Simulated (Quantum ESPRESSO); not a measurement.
# CaS (Oldhamite): interpolated phonons against the q mesh, part 4 of 4

Aim: what coarser q meshes make of the phonon bands of CaS (Oldhamite).

Quantum ESPRESSO 7.5; DFT LDA, scalar-relativistic, plane waves, PseudoDojo stringent norm-conserving pseudopotentials.

So far, highest frequency (cm⁻¹): 353 in steps 7, 13 and 18. The relaxed cell has a = 5.562 Å (conventional setting).

The database entry behind the starting cell differs from later determinations by our own check (0.1 to 0.3 % short, probably kX units), so it need not match the best structure at ambient conditions.

### 19. Sums over the zone, q mesh 2×2×2

Sums over the zone need many more wavevectors than were solved, so the interpolation is sampled on a dense mesh.

File matdyn.in:

```
&INPUT
  asr    = 'simple'
  flfrc  = 'x.fc'
  dos    = .true.
  fldos  = 'x.dos'
  nk1    = 14
  nk2    = 14
  nk3    = 14
  deltaE = 1.0
/
```

On the command line:

```
matdyn.x -in matdyn.in > matdyn.out
```

What it wrote:

```text
[banner, memory and clock lines left out]
Program MATDYN v.7.5

 mass for atomic type   1 not given; uses mass from file x.fc
 mass for atomic type   2 not given; uses mass from file x.fc
```

Elapsed: 2.3 s, on 1 thread of AMD EPYC 9R45, shared host.

Numbers from this step:

- vibrational entropy at 300 K: 27.2 J/(mol atoms K)

The phonon density of states has structure finer than the step of the table below, so its rows give means over 10 cm⁻¹, whole bins alone (the curve runs from 0 to 354 cm⁻¹). Peaks (cm⁻¹: height): total 154.0: 0.0441, 166.0: 0.0591, 206.0: 0.0463, 254.0: 0.0792, 266.0: 0.0756; Ca 154.0: 0.0309, 166.0: 0.0463, 206.0: 0.0166, 254.0: 0.0297, 266.0: 0.0289; S 154.0: 0.0132, 166.0: 0.0128, 208.0: 0.0313, 254.0: 0.0495, 266.0: 0.0468.

Tetrahedra. The phonon density of states by wavenumber; means over each step; values in 1/cm⁻¹/cell:

| wavenumber (cm⁻¹) | total | Ca | S |
| --- | --- | --- | --- |
| 10 | 1.4e-5 | 6.5e-6 | 6.5e-6 |
| 20 | 5.5e-5 | 3.0e-5 | 2.4e-5 |
| 30 | 1.4e-4 | 7.6e-5 | 5.8e-5 |
| 40 | 5.0e-4 | 2.8e-4 | 2.2e-4 |
| 50 | 8.8e-4 | 4.9e-4 | 3.9e-4 |
| 60 | 0.00150 | 8.5e-4 | 6.6e-4 |
| 70 | 0.00215 | 0.00122 | 9.4e-4 |
| 80 | 0.00303 | 0.00172 | 0.00131 |
| 90 | 0.00440 | 0.00252 | 0.00188 |
| 100 | 0.00612 | 0.00354 | 0.00258 |
| 110 | 0.00899 | 0.00526 | 0.00373 |
| 120 | 0.0152 | 0.00905 | 0.00615 |
| 130 | 0.0248 | 0.0152 | 0.00966 |
| 140 | 0.0283 | 0.0180 | 0.0102 |
| 150 | 0.0362 | 0.0247 | 0.0115 |
| 160 | 0.0355 | 0.0271 | 0.00846 |
| 170 | 0.0414 | 0.0327 | 0.00871 |
| 180 | 0.00708 | 0.00446 | 0.00262 |
| 190 | 0.0139 | 0.00817 | 0.00573 |
| 200 | 0.0280 | 0.0129 | 0.0152 |
| 210 | 0.0371 | 0.0116 | 0.0255 |
| 220 | 0.0223 | 0.00671 | 0.0156 |
| 230 | 0.0413 | 0.0144 | 0.0269 |
| 240 | 0.0441 | 0.0177 | 0.0264 |
| 250 | 0.0600 | 0.0232 | 0.0369 |
| 260 | 0.0576 | 0.0205 | 0.0371 |
| 270 | 0.0284 | 0.0122 | 0.0162 |
| 280 | 0.0122 | 0.00653 | 0.00565 |
| 290 | 0.00998 | 0.00530 | 0.00469 |
| 300 | 0.00780 | 0.00387 | 0.00392 |
| 310 | 0.00653 | 0.00315 | 0.00338 |
| 320 | 0.00548 | 0.00258 | 0.00290 |
| 330 | 0.00438 | 0.00202 | 0.00236 |
| 340 | 0.00313 | 0.00142 | 0.00171 |

### 20. Side by side: q mesh 4x4x4 and q mesh 2x2x2

Worked out from the results:

| Item | Value |
| --- | --- |
| root-mean-square difference on the path | 4 cm⁻¹ |
| largest difference on the path | 15 cm⁻¹ |

The two runs side by side. Further quantities:

| quantity | q mesh 4x4x4 | q mesh 2x2x2 |
| --- | --- | --- |
| CPU time (s, shared host) | 4900 | 730 |

### 21. Linear response on the mesh, q mesh 3×3×3

Linear response treats each wavevector in the unit cell, with no supercell; the 3×3×3 mesh fixes the range of the force constants to be had.

It starts from a fresh copy of the ground state of step 4.

File ph.in:

```
phonons
&INPUTPH
  prefix = 'x'
  outdir = './tmp'
  fildyn = 'x.dyn'
  tr2_ph = 1.0d-18
  epsil  = .true.
  ldisp  = .true.
  nq1    = 3
  nq2    = 3
  nq3    = 3
/
```

On the command line:

```
OMP_NUM_THREADS=1 mpirun -n 4 ph.x -nk 4 -in ph.in > ph.out
```

What it wrote:

```text
[banners, grids, parts of the stress and lines that vanish by symmetry left out]
[banner, memory and clock lines left out]
Program PHONON v.7.5

[...]
Exchange-correlation= PW
                           (   1   4   0   0   0   0   0)
[...]
(   4 q-points):
[...]
kinetic-energy cut-off    =      72.0000  Ry
     charge density cut-off    =     288.0000  Ry
     convergence threshold     =      1.0E-18
[...]
Exchange-correlation= PW
                           (   1   4   0   0   0   0   0)
[...]
q = (   0.0000000   0.0000000   0.0000000 )
     49 Sym.Ops. (with q -> -q+G )
     G cutoff =  402.9924  (  23973 G-vectors)     FFT grid: ( 45, 45, 45)
     number of k points=    29
[...]
Mode symmetry, O_h (m-3m)  point group:
[...]
Dielectric constant
[...]
End of electric fields calculation
          Dielectric constant in cartesian axis
          (       5.424858070      -0.000000000      -0.000000000 )
          (      -0.000000000       5.424858070       0.000000000 )
          (      -0.000000000       0.000000000       5.424858070 )
          Effective charges (d Force / dE) in cartesian axis without acoustic sum rule applied (asr)
           atom    1  Ca    Mean Z*:        2.35704
      Ex  (        2.35704        0.00000        0.00000 )
      Ey  (        0.00000        2.35704       -0.00000 )
      Ez  (        0.00000       -0.00000        2.35704 )
           atom    2  S     Mean Z*:       -2.36082
      Ex  (       -2.36082       -0.00000       -0.00000 )
      Ey  (        0.00000       -2.36082       -0.00000 )
      Ez  (       -0.00000       -0.00000       -2.36082 )
          Effective charges Sum: Mean:       -0.00378
[...]
Effective charges (d Force / dE) in cartesian axis with asr applied:
           atom    1  Ca    Mean Z*:        2.35893
[...]
atom    2  S     Mean Z*:       -2.35893
[...]
Representation #   1 modes #   1   2   3
[...]
End of self-consistent calculation
     Convergence has been achieved
     Representation #   2 modes #   4   5   6
[...]
End of self-consistent calculation
     Convergence has been achieved
[...]
Dielectric constant in cartesian axis
          (       5.424858070      -0.000000000      -0.000000000 )
          (      -0.000000000       5.424858070       0.000000000 )
          (      -0.000000000       0.000000000       5.424858070 )
          Effective charges (d Force / dE) in cartesian axis without acoustic sum rule applied (asr)
           atom    1  Ca    Mean Z*:        2.35704
[...]
freq (    4) =       7.272172 [THz] =     242.573531 [cm-1]
     freq (    5) =       7.272172 [THz] =     242.573531 [cm-1]
     freq (    6) =       7.272172 [THz] =     242.573531 [cm-1]
[...]
Mode symmetry, O_h (m-3m)  point group:
     freq (   1-   3) =          1.0  [cm-1]   --> T_1u G_15  G_4- I
     freq (   4-   6) =        242.6  [cm-1]   --> T_1u G_15  G_4- I
[...]
Mode symmetry, C_3v (3m)   point group:
[...]
Representation #   1 mode #   1
[...]
End of self-consistent calculation
     Convergence has been achieved
     Representation #   2 mode #   2
[...]
End of self-consistent calculation
     Convergence has been achieved
     Representation #   3 modes #   3   4
[...]
Convergence has been achieved
     Representation #   4 modes #   5   6
[...]
Convergence has been achieved
[...]
q = (   -0.235702260   0.235702260  -0.235702260 )
[...]
freq (    1) =       4.144798 [THz] =     138.255584 [cm-1]
     freq (    2) =       4.144798 [THz] =     138.255584 [cm-1]
     freq (    3) =       6.143404 [THz] =     204.921901 [cm-1]
     freq (    4) =       6.796689 [THz] =     226.713157 [cm-1]
     freq (    5) =       6.796689 [THz] =     226.713157 [cm-1]
     freq (    6) =       9.725483 [THz] =     324.407178 [cm-1]
[...]
Mode symmetry, C_3v (3m)   point group:
     freq (   1-   2) =        138.3  [cm-1]   --> E    L_3
     freq (   3-   3) =        204.9  [cm-1]   --> A_1  L_1
     freq (   4-   5) =        226.7  [cm-1]   --> E    L_3
     freq (   6-   6) =        324.4  [cm-1]   --> A_1  L_1
[...]
Mode symmetry, C_4v (4mm)  point group:
[...]
Representation #   1 mode #   1
[...]
Convergence has been achieved
     Representation #   2 mode #   2
[...]
Convergence has been achieved
     Representation #   3 modes #   3   4
[...]
Convergence has been achieved
     Representation #   4 modes #   5   6
[...]
End of self-consistent calculation
     Convergence has been achieved
[...]
q = (    0.000000000   0.471404521   0.000000000 )
[...]
freq (    1) =       3.236080 [THz] =     107.944001 [cm-1]
     freq (    2) =       3.236080 [THz] =     107.944001 [cm-1]
     freq (    3) =       6.637324 [THz] =     221.397305 [cm-1]
     freq (    4) =       7.474612 [THz] =     249.326212 [cm-1]
     freq (    5) =       7.474612 [THz] =     249.326212 [cm-1]
     freq (    6) =       7.648215 [THz] =     255.116987 [cm-1]
[...]
Mode symmetry, C_4v (4mm)  point group:
     freq (   1-   2) =        107.9  [cm-1]   --> E    G_5 D_5
     freq (   3-   3) =        221.4  [cm-1]   --> A_1  G_1 D_1
     freq (   4-   5) =        249.3  [cm-1]   --> E    G_5 D_5
     freq (   6-   6) =        255.1  [cm-1]   --> A_1  G_1 D_1
[...]
Mode symmetry, C_2v (mm2)  point group:
[...]
Representation #   1 mode #   1
[...]
End of self-consistent calculation
     Convergence has been achieved
     Representation #   2 mode #   2
[...]
[... iterations left out ...]
      thresh= 9.284E-07 alpha_mix =  0.700 |ddv_scf|^2 =  4.397E-12
```

Run time: 7.3 min. Hardware: 4 MPI ranks.

The run was cut off at its time limit.

### 22. What came out

```yaml
space_group_after_relaxation: Fm-3m
volume_per_atom: 21.5 Å³
gap_on_the_k_mesh: 1.97 eV
highest_optical_zone_centre_mode_no_lo_to_term: 242.6 cm⁻¹
highest_mode_moved_by_the_lo_to_term: 353.1 cm⁻¹
mean_high_frequency_dielectric_constant: 5.42
largest_born_charge_in_size_third_of_the_trace: 2.36 e
mean_static_dielectric_constant: 11.5
q_mesh: 4×4×4
lowest_mode_on_the_q_mesh_acoustic_ones_at_the_zone_centre_apart: 90.1 cm⁻¹
zero_point_energy_per_atom: 38.7 meV
heat_capacity_at_300_k: 22.9 J/(mol atoms K)
vibrational_entropy_at_300_k: 27.3 J/(mol atoms K)
imaginary_modes_on_the_q_mesh: none
```

In words: On the path the q mesh 1x1x1 and the q mesh 4x4x4 part by 36.4 cm⁻¹ in the root mean square and 101 cm⁻¹ at most; the first costs 4 % of the second's CPU time. On the path the q mesh 2x2x2 and the q mesh 4x4x4 part by 4.0 cm⁻¹ in the root mean square and 15 cm⁻¹ at most; the first costs 15 % of the second's CPU time. The two densest meshes still part, so the bands between solved points are not converged. Each mesh is exact only on its own points: even meshes hold the zone-boundary points at one half, odd ones interpolate them. CaS (Oldhamite) is dynamically stable on the 4×4×4 mesh; its spectrum reaches 353 cm⁻¹. At the LDA level the optical modes of CaS (Oldhamite) at the zone centre (no LO-TO term) lie at 243 cm⁻¹. Along the directions run, the highest mode that the macroscopic field moves lies at 353 cm⁻¹. Lattice motion raises the mean dielectric constant from 5.425 to 11.50. The Born charge of S is -2.361 e against a formal charge of -2, somewhat above it. The Lyddane-Sachs-Teller relation holds: (ωLO/ωTO)² is 2.12 and ε₀/ε∞ is 2.12. These are harmonic frequencies at zero temperature: anharmonic shifts and linewidths and thermal expansion are left out.

[Host names and launcher messages were left out of these logs when they were recorded.]

[Logs are printed without paths, hosts, clocks, repeated set-up lines and the standing remarks that a program may print on its own settings, such as how far it seeks lower states.]

[Hosts, paths, dates, database ids (printed as entryN), source tags and the programs' standing remarks are cut or masked in the printed files.]
